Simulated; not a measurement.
**Sr_i (6-fold void) (+2) in a 56-atom cell of SrAl2S4 (Cccm)**

Wanted: the geometry of Sr_i (6-fold void) at charge +2 in SrAl2S4 (Cccm), and the states that it brings. We take a cell of 56 host atoms with 1 Sr put in.

Calculated with an electronic-structure code; plane-wave PAW DFT, PBEsol and LDA; relaxation and single points of a defect supercell at fixed charge in a uniform background.

### Step 1. The starting structure

The cell holds 57 atoms: 9 Sr, 16 Al and 32 S. Its edges and angles: a = 14.695 Å, b = 11.978 Å, c = 11.937 Å, α = 75.8°, β = 52.2°, γ = 52.0°. It derives from SrAl2S4 (space group Cccm). Nearest the centre at fractional (0.111, 0.111, 0.889): Sr57 at 0.00 Å, S30 at 2.94 Å, S27 at 2.94 Å, Sr3 at 2.97 Å, Sr2 at 2.97 Å, S46 at 3.04 Å, S45 at 3.04 Å, S44 at 3.21 Å. The cell carries charge +2.

The host's dielectric constants go in as inputs: (5.15, 4.65, 4.64) for the electrons alone, (9.32, 8.46, 7.92) with the ions, from a response run on this crystal (DFPT, PBEsol) at that run's own cell.

The cell's shortest repeat is 11.8 Å.

### Step 2. Geometry, PBEsol

Each atom starts 0.05 Å or so off its site in a random direction: a symmetric start keeps its symmetry, and would miss off-centre moves and Jahn–Teller distortions. Forces are taken at one point at (¼, ¼, ¼). The cell holds 2 electrons fewer than the neutral one, with a uniform background that keeps it neutral on the whole.

qp2.relax/input.yaml reads:

```yaml
crystal:
  lattice:
    - [0.0, 10.36681709, 10.41477452]
    - [5.91708563, 0.0, 10.41477452]
    - [5.91708563, 10.36681709, 0.0]
  atoms:
    - { symbol: Sr, position: [0.375, 0.875, 0.125] }
    - { symbol: Sr, position: [0.375, 0.875, 0.625] }
    - { symbol: Sr, position: [0.875, 0.375, 0.125] }
    - { symbol: Sr, position: [0.875, 0.375, 0.625] }
    - { symbol: Sr, position: [0.125, 0.625, 0.375] }
    - { symbol: Sr, position: [0.125, 0.625, 0.875] }
    - { symbol: Sr, position: [0.625, 0.125, 0.375] }
    - { symbol: Sr, position: [0.625, 0.125, 0.875] }
    - { symbol: Al, position: [0.11860939, 0.88139061, 0.11981368] }
    - { symbol: Al, position: [0.11860939, 0.88139061, 0.61981368] }
    - { symbol: Al, position: [0.61860939, 0.38139061, 0.11981368] }
    - { symbol: Al, position: [0.61860939, 0.38139061, 0.61981368] }
    - { symbol: Al, position: [0.38139061, 0.61860939, 0.38018632] }
    - { symbol: Al, position: [0.38139061, 0.61860939, 0.88018632] }
    - { symbol: Al, position: [0.88139061, 0.11860939, 0.38018632] }
    - { symbol: Al, position: [0.88139061, 0.11860939, 0.88018632] }
    - { symbol: Al, position: [0.36981368, 0.13018632, 0.36860939] }
    - { symbol: Al, position: [0.36981368, 0.13018632, 0.86860939] }
    - { symbol: Al, position: [0.86981368, 0.63018632, 0.36860939] }
    - { symbol: Al, position: [0.86981368, 0.63018632, 0.86860939] }
    - { symbol: Al, position: [0.13018632, 0.36981368, 0.13139061] }
    - { symbol: Al, position: [0.13018632, 0.36981368, 0.63139061] }
    - { symbol: Al, position: [0.63018632, 0.86981368, 0.13139061] }
    - { symbol: Al, position: [0.63018632, 0.86981368, 0.63139061] }
    - { symbol: S, position: [0.32363615, 0.67636385, 0.09106717] }
    - { symbol: S, position: [0.32363615, 0.67636385, 0.59106717] }
    - { symbol: S, position: [0.82363615, 0.17636385, 0.09106717] }
    - { symbol: S, position: [0.82363615, 0.17636385, 0.59106717] }
    - { symbol: S, position: [0.17636385, 0.82363615, 0.40893283] }
    - { symbol: S, position: [0.17636385, 0.82363615, 0.90893283] }
    - { symbol: S, position: [0.67636385, 0.32363615, 0.40893283] }
    - { symbol: S, position: [0.67636385, 0.32363615, 0.90893283] }
    - { symbol: S, position: [0.34106717, 0.15893283, 0.07363615] }
    - { symbol: S, position: [0.34106717, 0.15893283, 0.57363615] }
    - { symbol: S, position: [0.84106717, 0.65893283, 0.07363615] }
    - { symbol: S, position: [0.84106717, 0.65893283, 0.57363615] }
    - { symbol: S, position: [0.15893283, 0.34106717, 0.42636385] }
    - { symbol: S, position: [0.15893283, 0.34106717, 0.92636385] }
    - { symbol: S, position: [0.65893283, 0.84106717, 0.42636385] }
    - { symbol: S, position: [0.65893283, 0.84106717, 0.92636385] }
    - { symbol: S, position: [0.41743096, 0.91743096, 0.33256904] }
    - { symbol: S, position: [0.41743096, 0.91743096, 0.83256904] }
    - { symbol: S, position: [0.91743096, 0.41743096, 0.33256904] }
    - { symbol: S, position: [0.91743096, 0.41743096, 0.83256904] }
    - { symbol: S, position: [0.08256904, 0.08256904, 0.16743096] }
    - { symbol: S, position: [0.08256904, 0.08256904, 0.66743096] }
    - { symbol: S, position: [0.58256904, 0.58256904, 0.16743096] }
    - { symbol: S, position: [0.58256904, 0.58256904, 0.66743096] }
    - { symbol: S, position: [0.08256904, 0.58256904, 0.16743096] }
    - { symbol: S, position: [0.08256904, 0.58256904, 0.66743096] }
    - { symbol: S, position: [0.58256904, 0.08256904, 0.16743096] }
    - { symbol: S, position: [0.58256904, 0.08256904, 0.66743096] }
    - { symbol: S, position: [0.41743096, 0.41743096, 0.33256904] }
    - { symbol: S, position: [0.41743096, 0.41743096, 0.83256904] }
    - { symbol: S, position: [0.91743096, 0.91743096, 0.33256904] }
    - { symbol: S, position: [0.91743096, 0.91743096, 0.83256904] }
    - { symbol: Sr, position: [0.110877, 0.110877, 0.889123] }
  host:
    repeats: [1, 1, 1]
    atoms:
      - { symbol: Sr, position: [0.375, 0.875, 0.125] }
      - { symbol: Sr, position: [0.375, 0.875, 0.625] }
      # ... 54 more atoms of the perfect host
total_charge: 2
basis:
  ecutwfc: 420
  xc_grid: 2
hamiltonian:
  xc: pbesol
kpoints:
  mp_grid: { grid: [1, 1, 1], shift: [0.25, 0.25, 0.25] }
scf:
  occupations: { method: fixed }
  max_iter: 60
output:
  forces: true
  charged_corrections:
    epsilon: [5.15, 4.65, 4.64]
    static_epsilon: [9.32, 8.46, 7.92]
    defect_position: [0.110877, 0.110877, 0.889123]
relax:
  f_tol: 0.02
  max_steps: 80
  random_displacement: { amplitude: 0.05, seed: 4941 }
checkpoint:
  write: "../qp2.relax.run"
  compress: false
  write_wavefunctions: true
  write_every: 100000
```

The run is started by

```bash
$ dft run input.yaml --threads 4 --pin off --max-ram 7536MiB --backend cpu --events-out ev --progress --plain --runs-dir out
```

Numbers of over 12 decimals in the logs are rounded to 6 here.

What it wrote:

```text
[... repeated set-up lines and file paths are left out, and long positions are rounded to six places ...]
Engine: dft, aarch64-unknown-linux-gnu
Pseudopotentials: kind: paw
Pseudopotential: Sr, paw, valence charge 10, recommended cutoff 420 eV (normal), Sr.paw
Pseudopotential: Al, paw, valence charge 3, recommended cutoff 420 eV (normal), Al.paw
Pseudopotential: S, paw, valence charge 6, recommended cutoff 420 eV (normal), S.paw
Functional definition: PBEsol
  exchange = pbesol_x
  correlation = pbesol_c
Crystal: 57 atoms, lattice volume = 1277.713 Å³
Basis set: ecut = 420 eV, 24919 PW (Γ), exchange–correlation on 200×162×160 points (8 copies of the dense FFT grid, shifted against one another)
Bands: 221, of which v1, the nominal top of the filled ones, is band 164 counted from 1 (163 counted from 0)
Symmetry: 1 space group operations
k-points: 1
Non-local potential: Sr, projectors of the file, l = 0: 3, l = 1: 2, l = 2: 2
Non-local potential: Al, projectors of the file, l = 0: 2, l = 1: 2, l = 2: 1
Non-local potential: S, projectors of the file, l = 0: 2, l = 1: 2, l = 2: 2
PAW form: soft (Blöchl's): semilocal exchange-correlation on the pseudo side does not see the compensation charge
PAW frozen core: Sr, regenerated for the run's functional, and the local potential with it (the file was generated under x = pbe(κ = 0.804, μ = 0.219515), c = pbe(β = 0.066725))
PAW frozen core: Al, regenerated for the run's functional, and the local potential with it (the file was generated under x = pbe(κ = 0.804, μ = 0.219515), c = pbe(β = 0.066725))
PAW frozen core: S, regenerated for the run's functional, and the local potential with it (the file was generated under x = pbe(κ = 0.804, μ = 0.219515), c = pbe(β = 0.066725))
PAW one-centre angular grid: Sr, 110 points (default); XC on 64 Gauss nodes
PAW one-centre angular grid: Al, 110 points (default); XC on 64 Gauss nodes
PAW one-centre angular grid: S, 110 points (default); XC on 64 Gauss nodes
Initial density: superposition of atomic densities (neutral atoms scaled as one to the charged cell's electrons: chi_scale 0, normalization atom), corrected by the library's trained network
Initial wavefunctions: pseudopotential atomic-orbital guess
Functional: x = pbesol(κ = 0.804, μ = 0.123457), c = pbesol(β = 0.046)
SCF iter   1: F=—  HF=-68235.283945 eV  |F-HF|=—  |Δ(HF+E_count)|=         —  Δρ=3.97e-3  dr2=4.31e-1  ethr=1.77e-3  ⟨swp⟩=8.0  Hψ=936  notcnv=0  defer=55
preconditioner: auto → Resta (q_TF=auto, 2.175 Å⁻¹)  ε∞=3.4  [insulator: Δε(μ)=2.720 eV  Ē_g=11.709 eV  n_scr=192 (ndim 8)  ℏωp=18.3 eV  f_vac=0.032  ε∞_Penn≈3.4]
SCF iter   2: F=—  HF=-68235.148790 eV  |F-HF|=—  |Δ(HF+E_count)|=   1.35e-1  Δρ=1.72e-3  dr2=8.98e-2  ethr=1.31e-4  ⟨swp⟩=3.0  Hψ=370  notcnv=0  defer=55
SCF iter   3: F=—  HF=-68235.121052 eV  |F-HF|=—  |Δ(HF+E_count)|=   2.77e-2  Δρ=5.03e-4  dr2=3.90e-3  ethr=2.74e-5  ⟨swp⟩=4.0  Hψ=337  notcnv=0  defer=55
SCF iter   4: F=—  HF=-68235.122101 eV  |F-HF|=—  |Δ(HF+E_count)|=   1.05e-3  Δρ=1.36e-4  dr2=4.92e-4  ethr=1.19e-6  ⟨swp⟩=3.0  Hψ=387  notcnv=0  defer=55
SCF iter   5: F=—  HF=-68235.122192 eV  |F-HF|=—  |Δ(HF+E_count)|=   9.12e-5  Δρ=4.35e-5  dr2=6.67e-5  ethr=1.50e-7  ⟨swp⟩=2.0  Hψ=265  notcnv=0  defer=55
SCF iter   6: F=—  HF=-68235.122232 eV  |F-HF|=—  |Δ(HF+E_count)|=   4.00e-5  Δρ=1.89e-5  dr2=1.24e-5  ethr=3.05e-9  ⟨swp⟩=5.0  Hψ=779  notcnv=0
SCF iter   7: F=-68235.122258 eV  HF=-68235.122255 eV  |F-HF|=2.51e-6  |Δ(HF+E_count)|=   2.33e-5  Δρ=8.56e-6  dr2=2.46e-6  ethr=3.05e-9  ⟨swp⟩=4.0  Hψ=691  notcnv=0
SCF 1 converged in 7 iterations: F = -68235.122258 eV  dr2 = 2.46e-6
  greatest PAW one-centre occupation: 0.986 electrons in one spin orbital (limit 2), on the Sr atom at site 5 (counted from 0), in its partial waves of l = 0
relax step   1: F+E_penalty+E_count = -68235.12225780 eV  Δ(F+E_penalty+E_count) = +0.000e0 eV  max|allowed force component| = 2.665e0 eV/Å  Δτ_max = 0.0000 Å  (7 SCF iters, dr2 threshold 1.00e-5 eV, accepted)
[... the SCF cycles and remarks between the steps are left out from here to the last step ...]
relax step   2: F+E_penalty+E_count = -68236.57359773 eV  Δ(F+E_penalty+E_count) = -1.451e0 eV  max|allowed force component| = 1.409e0 eV/Å  Δτ_max = 0.1987 Å  (6 SCF iters, dr2 threshold 1.00e-4 eV, accepted)
relax step   3: F+E_penalty+E_count = -68237.29441070 eV  Δ(F+E_penalty+E_count) = -7.208e-1 eV  max|allowed force component| = 7.500e-1 eV/Å  Δτ_max = 0.2000 Å  (5 SCF iters, dr2 threshold 1.00e-4 eV, accepted)
relax step   4: F+E_penalty+E_count = -68237.45255957 eV  Δ(F+E_penalty+E_count) = -1.581e-1 eV  max|allowed force component| = 5.210e-2 eV/Å  Δτ_max = 0.2000 Å  (6 SCF iters, dr2 threshold 1.00e-4 eV, accepted)
relax step   5: F+E_penalty+E_count = -68237.45256108 eV  Δ(F+E_penalty+E_count) = -1.516e-6 eV  max|allowed force component| = 5.206e-2 eV/Å  Δτ_max = 0.0000 Å  (4 SCF iters, accepted)
relax step   6: F+E_penalty+E_count = -68237.45725036 eV  Δ(F+E_penalty+E_count) = -4.689e-3 eV  max|allowed force component| = 2.055e-2 eV/Å  Δτ_max = 0.0128 Å  (6 SCF iters, accepted)
relax step   7: F+E_penalty+E_count = -68237.45663257 eV  Δ(F+E_penalty+E_count) = +6.178e-4 eV  max|allowed force component| = 3.662e-2 eV/Å  Δτ_max = 0.0150 Å  (6 SCF iters, rejected (line search))
SCF iter   1: F=—  HF=-68237.457532 eV  |F-HF|=—  |Δ(HF+E_count)|=         —  Δρ=3.62e-4  dr2=2.51e-3  ethr=7.96e-6  ⟨swp⟩=6.0  Hψ=533  notcnv=0  defer=55
SCF iter   2: F=—  HF=-68237.456948 eV  |F-HF|=—  |Δ(HF+E_count)|=   5.83e-4  Δρ=1.81e-4  dr2=4.59e-4  ethr=7.66e-7  ⟨swp⟩=3.0  Hψ=382  notcnv=0  defer=55
SCF iter   3: F=—  HF=-68237.456828 eV  |F-HF|=—  |Δ(HF+E_count)|=   1.20e-4  Δρ=4.02e-5  dr2=2.16e-5  ethr=1.40e-7  ⟨swp⟩=2.0  Hψ=290  notcnv=0  defer=54
SCF iter   4: F=—  HF=-68237.457931 eV  |F-HF|=—  |Δ(HF+E_count)|=   1.10e-3  Δρ=7.87e-6  dr2=1.68e-6  ethr=6.57e-9  ⟨swp⟩=2.0  Hψ=248  notcnv=0  defer=51
SCF iter   5: F=—  HF=-68237.457931 eV  |F-HF|=—  |Δ(HF+E_count)|=   1.54e-7  Δρ=3.01e-6  dr2=1.38e-7  ethr=5.13e-10  ⟨swp⟩=2.0  Hψ=324  notcnv=0  defer=51
SCF iter   6: F=-68237.457931 eV  HF=-68237.457931 eV  |F-HF|=7.07e-9  |Δ(HF+E_count)|=   1.11e-7  Δρ=7.87e-7  dr2=1.73e-8  ethr=3.05e-11  ⟨swp⟩=4.0  Hψ=708  notcnv=0
SCF 8 converged in 6 iterations: F = -68237.457931 eV  dr2 = 1.73e-8
relax step   8: F+E_penalty+E_count = -68237.45793130 eV  Δ(F+E_penalty+E_count) = -6.809e-4 eV  max|allowed force component| = 7.894e-3 eV/Å  Δτ_max = 0.0075 Å  (6 SCF iters, accepted)
NSCF: frozen V_eff on 1 k-points
the band table was solved once a step of the walk had ended and its energy, with any forces and stress, was formed, with the checks that follow a solve (1223 applications of the Hamiltonian). They found nothing against the state; [...]
SCF converged after 6 iterations
Free energy (F): -68237.457931 eV
Harris-Foulkes:  -68237.457931 eV  (|F-HF|=7.07e-9)
Internal energy: -68237.457931 eV  (E = F + TS)
E sigma→0 (E₀):  -68237.457931 eV
Fermi energy:    4.643469 eV
--- Per-component energies (eV) ---
  E_band       = -1005.539252
  E_kinetic    = 6008.898012
  E_local      = -10768.360965  (includes V_loc(G=0)·N_el)
  E_nonlocal   = 2901.917530
  E_hartree    = 3085.321845
  E_xc         = -5258.433162
  E_vxc        = -4725.713478  (∫ρ·V_xc dr)
  E_paw        = -49770.856293  (= ΣΔE_a)
  E_vpaw       = -592.924529  (= ΣTr[D̂ρ^β])
  E_aug_tail   = 0.000001  (compensation charges beyond the density's cutoff)
  E_ewald      = -14439.442629
  E_core_change = 3.497729  (= ΣΔE_core)
  E_smearing   = -0.000000  (= −TS)
  E_closure    = -0.000000  (closes the sum)
  E_deformation_potential = 25.419147  (in the stress; not in F)
  Σ components = -68237.457931   (vs F -68237.457931, Δ=0.00e0)
--- Forces (eV/Å), atoms counted from 1 ---
  atom   1  Sr    -0.00442615    -0.00207612    -0.00015064
  atom   2  Sr    -0.00155462     0.00218971     0.00001032
  atom   3  Sr     0.00086335    -0.00237023    -0.00124152
  [... 12 atoms left out ...]
  atom  16  Al     0.00252358    -0.00341150    -0.00786146
  [... 10 atoms left out ...]
  atom  27  S      0.00041612    -0.00002968     0.00189008
  [... 2 atoms left out ...]
  atom  30  S     -0.00141448     0.00048611     0.00217058
  [... 11 atoms left out ...]
  atom  42  S     -0.00103273    -0.00206601    -0.00101840
  [... 1 atom left out ...]
  atom  44  S      0.00132320     0.00265157    -0.00064433
  atom  45  S      0.00202697    -0.00301942     0.00260996
  atom  46  S     -0.00318946     0.00265106     0.00202912
  [... 10 atoms left out ...]
  atom  57  Sr     0.00351919     0.00018926    -0.00006755
  max |Σ_I F_I| component: 2.35e-5 eV/Å
--- Charged-cell corrections in eV (Makov–Payne, q = +2.000 e, ε = [9.320, 8.460, 7.920]) ---
  F (periodic)     = -68237.457931  (uncorrected; the corrections below are reported, never added to it)
  E_corr1          = +0.892876  (monopole, q²α_M/2ε̄L, of the cell on which ε is isotropic)
  F Makov-Payne    = -68236.565055  (F + E_corr1; no measured alignment; for a localised charge, not one spread in a band: unchecked)
  no potential alignment in this run, which stands beside a crystal: run the host's input off dft write-host-input, and read the two finished runs by dft place-levels (neither reads a slab, a wire or a sheet, whose cell leaves a vacuum)
--- Band table (eV) ---
  k-point 0: bands = ["-28.9561", "-28.9101", "-28.9018", "-28.6822", [... 213 left out ...] "10.9107", "10.9596", "11.0252", "11.0586"]
--- Relaxed structure (8 steps of the walk, 7 accepted, 0 SCFs on fresh bases) ---
  F+E_penalty+E_count = -68237.45793130 eV   max|allowed force component| = 7.894e-3 eV/Å
  atoms:
    - { symbol: Sr, position: [0.372486, 0.877689, 0.122595] }
    - { symbol: Sr, position: [0.422939, 0.827093, 0.575964] }
    - { symbol: Sr, position: [0.826342, 0.423778, 0.172697] }
    [... 12 atoms left out ...]
    - { symbol: Al, position: [0.877935, 0.118572, 0.880809] }
    [... 10 atoms left out ...]
    - { symbol: S, position: [0.828013, 0.182884, 0.085956] }
    [... 2 atoms left out ...]
    - { symbol: S, position: [0.182189, 0.828833, 0.901715] }
    [... 11 atoms left out ...]
    - { symbol: S, position: [0.413074, 0.922703, 0.826658] }
    [... 1 atom left out ...]
    - { symbol: S, position: [0.921315, 0.414481, 0.836630] }
    - { symbol: S, position: [0.076682, 0.087659, 0.162910] }
    - { symbol: S, position: [0.087169, 0.077133, 0.670950] }
    [... 10 atoms left out ...]
    - { symbol: Sr, position: [0.124766, 0.125548, 0.874113] }
```

Run time: 83 s. Hardware: 4 threads of Arm Neoverse V1, shared host; peak memory 1.9 GiB.

Relaxation path:

```
step  energy less that of the first step (eV)  largest force component (eV/Å)
   1                                   0.0000                          2.6651
   2                                  -1.4513                          1.4091
   3                                  -2.1722                          0.7500
   4                                  -2.3303                          0.0521
   5                                  -2.3303                          0.0521
   6                                  -2.3350                          0.0205
   7                                  -2.3344                          0.0366
   8                                  -2.3357                          0.0079
```

Relaxation step 7 was tried and not accepted.

The atoms that moved most (Å, from the sites as typed, ahead of the random displacement, the mean shift of all atoms taken out):

```
atom      dx      dy      dz  length
 Sr2  -0.573  -0.001  -0.007   0.573
 Sr3   0.572   0.000  -0.006   0.572
Sr57  -0.001  -0.001   0.290   0.290
 S38   0.017  -0.003  -0.121   0.122
 S34  -0.015   0.001  -0.118   0.119
 S30  -0.011  -0.004   0.108   0.108
 S27   0.009   0.003   0.107   0.107
 S45   0.004  -0.098  -0.015   0.099
```

The largest force component ends at 0.0079 eV/Å, within the tolerance of 0.02 eV/Å. The energy fell by 2.34 eV, counted from the randomly displaced start.

Neighbours of Sr57 at the end:

```
atom  distance (Å)
 S42         3.036
 S45         3.039
 S44         3.041
 S46         3.041
 S38         3.086
 S30         3.086
 S34         3.086
 S27         3.087
```

(Continued in part 2 of 2.)

[Logs are printed without paths, hosts, clocks, repeated set-up lines and the standing remarks that a program may print on its own settings, such as how far it seeks lower states.]

[Hosts, paths, dates, database ids (printed as entryN), source tags and the programs' standing remarks are cut or masked in the printed files.]

[A defect's name tells the site on which it was built; relaxed atoms can leave that site.]

[For some hosts the program warned that the k-mesh of the response run may be too coarse for force constants and the static dielectric constant; such warnings are not shown here.]
